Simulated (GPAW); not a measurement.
# Cost against accuracy in the optics of CdF2

Settings are changed, step by step, from a base run on CdF2.

Calculated with GPAW 26.7.0; DFT, PBE, plane-wave PAW (GPAW data sets), scalar-relativistic, RPA, optical limit.

### 1. Starting point

The structure is cubic, space group Fm-3m (No. 225). The conventional cell has a = 5.388 Å, b = 5.388 Å, c = 5.388 Å, α = 90.00°, β = 90.00°, γ = 90.00°. Cd has 8 F at 2.33 Å nearest. Nearest to F lie 4 Cd at 2.33 Å. Farther neighbours and most contacts between anions are not listed.

Structure file:

```cif
data_structure
_symmetry_space_group_name_H-M 'P 1'
_symmetry_Int_Tables_number 1
_cell_length_a 3.8099
_cell_length_b 3.8099
_cell_length_c 3.8099
_cell_angle_alpha 60.000
_cell_angle_beta 60.000
_cell_angle_gamma 60.000
_cell_volume 39.10
loop_
_atom_site_label
_atom_site_type_symbol
_atom_site_fract_x
_atom_site_fract_y
_atom_site_fract_z
_atom_site_occupancy
Cd1 Cd 0.00000 0.00000 0.00000 1
F2 F 0.75000 0.75000 0.75000 1
F3 F 0.25000 0.25000 0.25000 1
```

### 2. Bands for the response

At the fixed density, many empty bands are solved on the mesh of the response, since the spectrum sums over them.

This step: DFT, PBE, plane-wave PAW (GPAW data sets), scalar-relativistic, bands at fixed density (GPAW 26.7.0).

nscf.py reads:

```python
from ase.dft.bandgap import bandgap
from gpaw import GPAW, FermiDirac

calc = GPAW('gs.gpw').fixed_density(kpts={'size': (10, 10, 10), 'gamma': True}, nbands=50, convergence={'bands': 44},
                                    occupations=FermiDirac(0.001), txt='nscf.txt')
print('gap (eV)', bandgap(calc, output=None)[0])
print('direct gap (eV)', bandgap(calc, direct=True, output=None)[0])
print('top band over the Fermi level (eV)', min(calc.get_eigenvalues(kpt=k)[43] for k in range(len(calc.get_ibz_k_points()))) - calc.get_fermi_level())
calc.write('full.gpw', mode='all')
```

On the command line:

```console
> OMP_NUM_THREADS=1 python nscf.py
```

Numbers of over 12 decimals in the logs are rounded to 6 here.

Log:

```text
Diagonalizing LCAO Hamiltonian
Converting LCAO to pw mode
convergence criteria:
- Maximum integral of absolute [eigenst]ate change: 4e-08 eV^2 / valence electron
maximum number of iterations: 150

SCF iterations
|iter     |      energy | eigst |  dens |
|iter:   1||             | +3.59 |       |
|iter:   2||             | +2.29 |       |
|iter:   3||             | +1.31 |       |
[...]
|iter:  14||             | -6.63 |       |
|iter:  15||             | -7.12 |       |
|iter:  16||             | -7.53c|       |
SCF steps: 16
  __  _  _
 | _ |_)|_||  |
 |__||  | ||/\| - 26.7.0

Versions:
  Python: 3.12.14
  ASE:    3.29.0
  Numpy:  2.5.5
  Scipy:  1.18.1
  Libxc:  7.0.0

Input parameters:
  mode=PW(ecut=500.0),
  convergence={'bands': 44},
  gpts=array([20, 20, 20]),
  kpts=MonkhorstPack(size=(10, 10, 10), gamma=True),
  maxiter=150,
  nbands=50,
  occupations=Occupations(name='fermi-dirac', width=0.001, fixmagmom=False),
  parallel={},
  xc=XC(name='PBE')

--- standard output ---
gap (eV) 3.078179
direct gap (eV) 3.532927
top band over the Fermi level (eV) 45.949177
```

Run time: 89 s. Hardware: 1 thread of Arm Neoverse N1, shared host; peak memory 0.19 GiB.

Numbers from this step:

```
gap on the k-mesh      : 3.078 eV
direct gap on the mesh : 3.533 eV
```

### 3. Dielectric function, RPA

Transitions between filled and empty bands, summed over the zone, give the optical response, so mesh, band count and broadening shape it.

The induced potential is part of this response.

This step: DFT, PBE, plane-wave PAW (GPAW data sets), scalar-relativistic, RPA, optical limit (GPAW 26.7.0).

df.py reads:

```python
from gpaw.response.df import DielectricFunction

df = DielectricFunction('full.gpw', frequencies={'type': 'nonlinear', 'domega0': 0.03, 'omega2': 8},
                        ecut=50,
                        eta=0.15,
                        nbands=44,
                        txt='df.txt')
for direction in ['x']:
    df.get_dielectric_function(xc='RPA', direction=direction, filename=f'df_{direction}.csv')
```

On the command line:

```console
> OMP_NUM_THREADS=1 python df.py
```

Log:

```text
Using integrator: PointIntegrator
NonLinearFrequencyDescriptor(from 0.000 to 71.584 eV, 508 points)
Nonperiodic BCs:  [False False False]
Using integrator: PointIntegrator
NonLinearFrequencyDescriptor(from 0.000 to 71.584 eV, 508 points)
Nonperiodic BCs:  [False False False]

Calculating chi0 body with:
    Ground state adapter containing:
    Number of spins: 1
    Number of kpoints: 1000
    Number of irreducible kpoints: 47
    Number of completely occupied states: 13
    Number of partially occupied states: 13

    Linear response parametrization:
    q_c: [0.0, 0.0, 0.0]
[...]
Calculating chi0 optical extensions with:
    Ground state adapter containing:
    Number of spins: 1
    Number of kpoints: 1000
    Number of irreducible kpoints: 47
    Number of completely occupied states: 13
    Number of partially occupied states: 13

    Linear response parametrization:
    Number of frequency points: 508
    Planewave cutoff: 50.0
    Number of bands: 44
    Number of planewaves: 27
    Broadening (eta): 0.15
Integrating chi0 head and wings.

Symmetries of q_c:
    Direct symmetries (Uq -> q): 48
    Indirect symmetries (TUq -> q): 0
In total 48 allowed symmetries.

47 groups of equivalent kpoints. 95.3% reduction.

Integral kind: spectral function wings
```

Run time: 14 s. Hardware: 1 thread; peak memory 0.23 GiB.

Numbers from this step:

- electronic dielectric constant ε∞, mean over x, y and z (by symmetry where fewer were run): 2.651

The Im ε, E ∥ x has structure finer than the step of the table below, so its rows give means over 0.5 eV, whole bins alone (the curve runs from 0 to 14.0 eV). Peaks (eV: height): 5.66: 1.48, 6.28: 1.46, 10.24: 2.52, 12.42: 2.16, 13.69: 2.54.

Values under the direct gap are tails of Lorentzian lines. Table of Im ε, E ∥ x by photon energy; means over each step:

| photon energy (eV) | Im ε, E ∥ x |
| --- | --- |
| 0.5 | 0.00337 |
| 1.0 | 0.00704 |
| 1.5 | 0.0114 |
| 2.0 | 0.0172 |
| 2.5 | 0.0258 |
| 3.0 | 0.0417 |
| 3.5 | 0.0910 |
| 4.0 | 0.339 |
| 4.5 | 0.833 |
| 5.0 | 0.960 |
| 5.5 | 1.25 |
| 6.0 | 1.14 |
| 6.5 | 1.30 |
| 7.0 | 1.31 |
| 7.5 | 1.23 |
| 8.0 | 1.16 |
| 8.5 | 1.04 |
| 9.0 | 1.29 |
| 9.5 | 1.40 |
| 10.0 | 2.23 |
| 10.5 | 2.32 |
| 11.0 | 1.41 |
| 11.5 | 1.15 |
| 12.0 | 1.57 |
| 12.5 | 1.99 |
| 13.0 | 1.54 |
| 13.5 | 2.13 |

### 4. Scissors of 0.4 eV

The gap is opened by hand; the transitions move up and the static response falls.

df.py, as its differences from that of step 3:

```diff
@@ -6,2 +6,3 @@
                         nbands=44,
+                        eshift=0.4,
                         txt='df.txt')
```

On the command line:

```console
> OMP_NUM_THREADS=1 python df.py
```

Log:

```text
Using integrator: PointIntegrator
NonLinearFrequencyDescriptor(from 0.000 to 71.584 eV, 508 points)
Nonperiodic BCs:  [False False False]
Using integrator: PointIntegrator
NonLinearFrequencyDescriptor(from 0.000 to 71.584 eV, 508 points)
Nonperiodic BCs:  [False False False]

Calculating chi0 body with:
    Ground state adapter containing:
    Number of spins: 1
    Number of kpoints: 1000
    Number of irreducible kpoints: 47
    Number of completely occupied states: 13
    Number of partially occupied states: 13

    Linear response parametrization:
    q_c: [0.0, 0.0, 0.0]
[...]
Calculating chi0 optical extensions with:
    Ground state adapter containing:
    Number of spins: 1
    Number of kpoints: 1000
    Number of irreducible kpoints: 47
    Number of completely occupied states: 13
    Number of partially occupied states: 13

    Linear response parametrization:
    Number of frequency points: 508
    Planewave cutoff: 50.0
    Number of bands: 44
    Number of planewaves: 27
    Broadening (eta): 0.15
Integrating chi0 head and wings.

Symmetries of q_c:
    Direct symmetries (Uq -> q): 48
    Indirect symmetries (TUq -> q): 0
In total 48 allowed symmetries.

47 groups of equivalent kpoints. 95.3% reduction.

Integral kind: spectral function wings
```

Run time: 15 s. Hardware: 1 thread; peak memory 0.23 GiB.

This step gave:

```
electronic dielectric constant ε∞, mean over x, y and z (by symmetry where fewer were run) : 2.588
main peak of Im epsilon, first axis                                                        : 10.80 eV
```

The Im ε has structure finer than the step of the table below, so its rows give means over 0.5 eV, whole bins alone (the curve runs from 0 to 14.0 eV). Peaks (eV: height): base run 5.66: 1.48, 6.28: 1.46, 10.24: 2.52, 12.42: 2.16, 13.69: 2.54; scissors of 0.4 eV 6.07: 1.47, 6.71: 1.47, 10.81: 2.55, 12.83: 2.17.

The runs together. Im ε against photon energy; means over each step:

| photon energy (eV) | base run | scissors of 0.4 eV |
| --- | --- | --- |
| 0.5 | 0.00337 | 0.00281 |
| 1.0 | 0.00704 | 0.00582 |
| 1.5 | 0.0114 | 0.00930 |
| 2.0 | 0.0172 | 0.0136 |
| 2.5 | 0.0258 | 0.0196 |
| 3.0 | 0.0417 | 0.0290 |
| 3.5 | 0.0910 | 0.0476 |
| 4.0 | 0.339 | 0.120 |
| 4.5 | 0.833 | 0.391 |
| 5.0 | 0.960 | 0.958 |
| 5.5 | 1.25 | 0.946 |
| 6.0 | 1.14 | 1.30 |
| 6.5 | 1.30 | 1.18 |
| 7.0 | 1.31 | 1.25 |
| 7.5 | 1.23 | 1.34 |
| 8.0 | 1.16 | 1.22 |
| 8.5 | 1.04 | 1.11 |
| 9.0 | 1.29 | 1.06 |
| 9.5 | 1.40 | 1.30 |
| 10.0 | 2.23 | 1.51 |
| 10.5 | 2.32 | 2.37 |
| 11.0 | 1.41 | 2.16 |
| 11.5 | 1.15 | 1.31 |
| 12.0 | 1.57 | 1.18 |
| 12.5 | 1.99 | 1.71 |
| 13.0 | 1.54 | 1.89 |
| 13.5 | 2.13 | 1.59 |

ε∞ goes from 2.65 to 2.59, at about the same cost with the bands' step included (this step alone took 15 s, against 14 s).

### 5. Scissors of 0.8 eV

A scissors shift moves all empty bands up rigidly, as a cheap stand-in for the quasiparticle correction.

df.py, as its differences from that of step 4:

```diff
@@ -6,3 +6,3 @@
                         nbands=44,
-                        eshift=0.4,
+                        eshift=0.8,
                         txt='df.txt')
```

On the command line:

```console
> OMP_NUM_THREADS=1 python df.py
```

Log:

```text
Using integrator: PointIntegrator
NonLinearFrequencyDescriptor(from 0.000 to 71.584 eV, 508 points)
Nonperiodic BCs:  [False False False]
Using integrator: PointIntegrator
NonLinearFrequencyDescriptor(from 0.000 to 71.584 eV, 508 points)
Nonperiodic BCs:  [False False False]

Calculating chi0 body with:
    Ground state adapter containing:
    Number of spins: 1
    Number of kpoints: 1000
    Number of irreducible kpoints: 47
    Number of completely occupied states: 13
    Number of partially occupied states: 13

    Linear response parametrization:
    q_c: [0.0, 0.0, 0.0]
[...]
Calculating chi0 optical extensions with:
    Ground state adapter containing:
    Number of spins: 1
    Number of kpoints: 1000
    Number of irreducible kpoints: 47
    Number of completely occupied states: 13
    Number of partially occupied states: 13

    Linear response parametrization:
    Number of frequency points: 508
    Planewave cutoff: 50.0
    Number of bands: 44
    Number of planewaves: 27
    Broadening (eta): 0.15
Integrating chi0 head and wings.

Symmetries of q_c:
    Direct symmetries (Uq -> q): 48
    Indirect symmetries (TUq -> q): 0
In total 48 allowed symmetries.

47 groups of equivalent kpoints. 95.3% reduction.

Integral kind: spectral function wings
```

It took 14 s on 1 thread; peak memory 0.24 GiB.

Read-outs, printed or worked out from the files:

| Quantity | Value |
| --- | --- |
| electronic dielectric constant ε∞, mean over x, y and z (by symmetry where fewer were run) | 2.531 |
| main peak of Im epsilon, first axis | 11.05 eV |

The Im ε has structure finer than the step of the table below, so its rows give means over 0.5 eV, whole bins alone (the curve runs from 0 to 14.0 eV). Peaks (eV: height): base run 5.66: 1.48, 6.28: 1.46, 10.24: 2.52, 12.42: 2.16, 13.69: 2.54; scissors of 0.8 eV 6.44: 1.48, 7.10: 1.47, 11.03: 2.53, 13.25: 2.17.

The runs together. Im ε against photon energy; means over each step:

| photon energy (eV) | base run | scissors of 0.8 eV |
| --- | --- | --- |
| 0.5 | 0.00337 | 0.00237 |
| 1.0 | 0.00704 | 0.00489 |
| 1.5 | 0.0114 | 0.00774 |
| 2.0 | 0.0172 | 0.0112 |
| 2.5 | 0.0258 | 0.0156 |
| 3.0 | 0.0417 | 0.0220 |
| 3.5 | 0.0910 | 0.0324 |
| 4.0 | 0.339 | 0.0547 |
| 4.5 | 0.833 | 0.168 |
| 5.0 | 0.960 | 0.464 |
| 5.5 | 1.25 | 1.02 |
| 6.0 | 1.14 | 0.980 |
| 6.5 | 1.30 | 1.28 |
| 7.0 | 1.31 | 1.25 |
| 7.5 | 1.23 | 1.23 |
| 8.0 | 1.16 | 1.33 |
| 8.5 | 1.04 | 1.23 |
| 9.0 | 1.29 | 1.06 |
| 9.5 | 1.40 | 1.11 |
| 10.0 | 2.23 | 1.31 |
| 10.5 | 2.32 | 1.65 |
| 11.0 | 1.41 | 2.47 |
| 11.5 | 1.15 | 1.96 |
| 12.0 | 1.57 | 1.24 |
| 12.5 | 1.99 | 1.24 |
| 13.0 | 1.54 | 1.85 |
| 13.5 | 2.13 | 1.76 |

ε∞ goes from 2.65 to 2.53, at about the same cost with the bands' step included (this step alone took 14 s, against 14 s).

### 6. Scissors of 1.2 eV

df.py, as its differences from that of step 5:

```diff
@@ -6,3 +6,3 @@
                         nbands=44,
-                        eshift=0.8,
+                        eshift=1.2,
                         txt='df.txt')
```

On the command line:

```console
> OMP_NUM_THREADS=1 python df.py
```

Log:

```text
Using integrator: PointIntegrator
NonLinearFrequencyDescriptor(from 0.000 to 71.584 eV, 508 points)
Nonperiodic BCs:  [False False False]
Using integrator: PointIntegrator
NonLinearFrequencyDescriptor(from 0.000 to 71.584 eV, 508 points)
Nonperiodic BCs:  [False False False]

Calculating chi0 body with:
    Ground state adapter containing:
    Number of spins: 1
    Number of kpoints: 1000
    Number of irreducible kpoints: 47
    Number of completely occupied states: 13
    Number of partially occupied states: 13

    Linear response parametrization:
    q_c: [0.0, 0.0, 0.0]
[...]
Calculating chi0 optical extensions with:
    Ground state adapter containing:
    Number of spins: 1
    Number of kpoints: 1000
    Number of irreducible kpoints: 47
    Number of completely occupied states: 13
    Number of partially occupied states: 13

    Linear response parametrization:
    Number of frequency points: 508
    Planewave cutoff: 50.0
    Number of bands: 44
    Number of planewaves: 27
    Broadening (eta): 0.15
Integrating chi0 head and wings.

Symmetries of q_c:
    Direct symmetries (Uq -> q): 48
    Indirect symmetries (TUq -> q): 0
In total 48 allowed symmetries.

47 groups of equivalent kpoints. 95.3% reduction.

Integral kind: spectral function wings
```

Wall time 14 s (1 thread); peak memory 0.24 GiB.

Read-outs, printed or worked out from the files:

- electronic dielectric constant ε∞, mean over x, y and z (by symmetry where fewer were run): 2.479
- main peak of Im epsilon, first axis: 11.61 eV

The Im ε has structure finer than the step of the table below, so its rows give means over 0.5 eV, whole bins alone (the curve runs from 0 to 14.0 eV). Peaks (eV: height): base run 5.66: 1.48, 6.28: 1.46, 10.24: 2.52, 12.42: 2.16, 13.69: 2.54; scissors of 1.2 eV 6.87: 1.47, 7.50: 1.47, 11.63: 2.54, 13.69: 2.17.

The runs together. The Im ε by photon energy; means over each step:

| photon energy (eV) | base run | scissors of 1.2 eV |
| --- | --- | --- |
| 0.5 | 0.00337 | 0.00203 |
| 1.0 | 0.00704 | 0.00417 |
| 1.5 | 0.0114 | 0.00654 |
| 2.0 | 0.0172 | 0.00932 |
| 2.5 | 0.0258 | 0.0128 |
| 3.0 | 0.0417 | 0.0174 |
| 3.5 | 0.0910 | 0.0243 |
| 4.0 | 0.339 | 0.0360 |
| 4.5 | 0.833 | 0.0636 |
| 5.0 | 0.960 | 0.232 |
| 5.5 | 1.25 | 0.564 |
| 6.0 | 1.14 | 1.03 |
| 6.5 | 1.30 | 1.05 |
| 7.0 | 1.31 | 1.23 |
| 7.5 | 1.23 | 1.31 |
| 8.0 | 1.16 | 1.24 |
| 8.5 | 1.04 | 1.29 |
| 9.0 | 1.29 | 1.24 |
| 9.5 | 1.40 | 1.03 |
| 10.0 | 2.23 | 1.18 |
| 10.5 | 2.32 | 1.32 |
| 11.0 | 1.41 | 1.84 |
| 11.5 | 1.15 | 2.49 |
| 12.0 | 1.57 | 1.75 |
| 12.5 | 1.99 | 1.19 |
| 13.0 | 1.54 | 1.33 |
| 13.5 | 2.13 | 1.96 |

ε∞ goes from 2.65 to 2.48, at about the same cost with the bands' step included (this step alone took 14 s, against 14 s).

### 7. Scissors of 1.6 eV

df.py, as its differences from that of step 6:

```diff
@@ -6,3 +6,3 @@
                         nbands=44,
-                        eshift=1.2,
+                        eshift=1.6,
                         txt='df.txt')
```

On the command line:

```console
> OMP_NUM_THREADS=1 python df.py
```

Log:

```text
Using integrator: PointIntegrator
NonLinearFrequencyDescriptor(from 0.000 to 71.584 eV, 508 points)
Nonperiodic BCs:  [False False False]
Using integrator: PointIntegrator
NonLinearFrequencyDescriptor(from 0.000 to 71.584 eV, 508 points)
Nonperiodic BCs:  [False False False]

Calculating chi0 body with:
    Ground state adapter containing:
    Number of spins: 1
    Number of kpoints: 1000
    Number of irreducible kpoints: 47
    Number of completely occupied states: 13
    Number of partially occupied states: 13

    Linear response parametrization:
    q_c: [0.0, 0.0, 0.0]
[...]
Calculating chi0 optical extensions with:
    Ground state adapter containing:
    Number of spins: 1
    Number of kpoints: 1000
    Number of irreducible kpoints: 47
    Number of completely occupied states: 13
    Number of partially occupied states: 13

    Linear response parametrization:
    Number of frequency points: 508
    Planewave cutoff: 50.0
    Number of bands: 44
    Number of planewaves: 27
    Broadening (eta): 0.15
Integrating chi0 head and wings.

Symmetries of q_c:
    Direct symmetries (Uq -> q): 48
    Indirect symmetries (TUq -> q): 0
In total 48 allowed symmetries.

47 groups of equivalent kpoints. 95.3% reduction.

Integral kind: spectral function wings
```

Elapsed: 14 s, on 1 thread; peak memory 0.24 GiB.

Read-outs, printed or worked out from the files:

- electronic dielectric constant ε∞, mean over x, y and z (by symmetry where fewer were run): 2.431
- main peak of Im epsilon, first axis: 12.00 eV

(Part 1 of 2 ends here.)

[Machine, clock and banner lines and Python warnings are left out of the logs.]

[Logs are printed without paths, hosts, clocks, repeated set-up lines and the standing remarks that a program may print on its own settings, such as how far it seeks lower states.]

[Hosts, paths, dates, database ids (printed as entryN), source tags and the programs' standing remarks are cut or masked in the printed files.]
